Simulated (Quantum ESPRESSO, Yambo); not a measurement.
KBr (Fm-3m), treated twice.

```
K Br
1.0
     0.00000    3.30000    3.30000
     3.30000    0.00000    3.30000
     3.30000    3.30000    0.00000
K Br
1 1
Direct
  0.00000 0.00000 0.00000
  0.50000 0.50000 0.50000
```

The cell and positions come from the Crystallography Open Database and are kept as given unless a step says otherwise.

The first (Yambo, G0W0 on PBE, norm-conserving files, 4×4×4 mesh, 201 bands, screening to 210.9 eV, Godby-Needs plasmon pole) moved the gap on the mesh from 4.44 eV to 7.73 eV.

Question: What gap does the second give (Yambo, one-shot COHSEX on PBE, norm-conserving files, 4×4×4 mesh, 201 bands, screening to 210.9 eV, static)?

9.08 eV, that is +1.36 eV from the first. The static limit lacks the factor Z and usually overshoots.

In the one-shot COHSEX run levels were corrected at 1 k point alone, so a gap called «on the mesh» is the least over those, and an edge elsewhere would be missed.

The many-body steps are scalar-relativistic: spin-orbit coupling is not in them.

Measured cost of this study's runs, whether or not they are used above (PBE, KBr, 2 atoms, cutoff 76 Ry), all on 4 MPI ranks of Arm Neoverse V1, shared host:

| program | run | k-mesh | bands | wall time |
| --- | --- | --- | --- | --- |
| Quantum ESPRESSO's pw.x | SCF | 6×6×6 | – | 10 s |
| Quantum ESPRESSO's pw.x | states at fixed density | 4×4×4 | 474 | 94 s |

Each time is that of one step. Some steps read the files of earlier runs, which need not all be listed here.

[Paths, hosts, dates, memory and timing lines, banners, echoed tables and standing remarks are left out of the program output.]

[Logs are printed without paths, hosts, clocks, repeated set-up lines and the standing remarks that a program may print on its own settings, such as how far it seeks lower states.]

[Runs of the session that timed out or met a known fault of the program may be left out.]

[Hosts, paths, dates, database ids (printed as entryN), source tags and the programs' standing remarks are cut or masked in the printed files.]

[This study's Quantum ESPRESSO runs used version 7.5.]
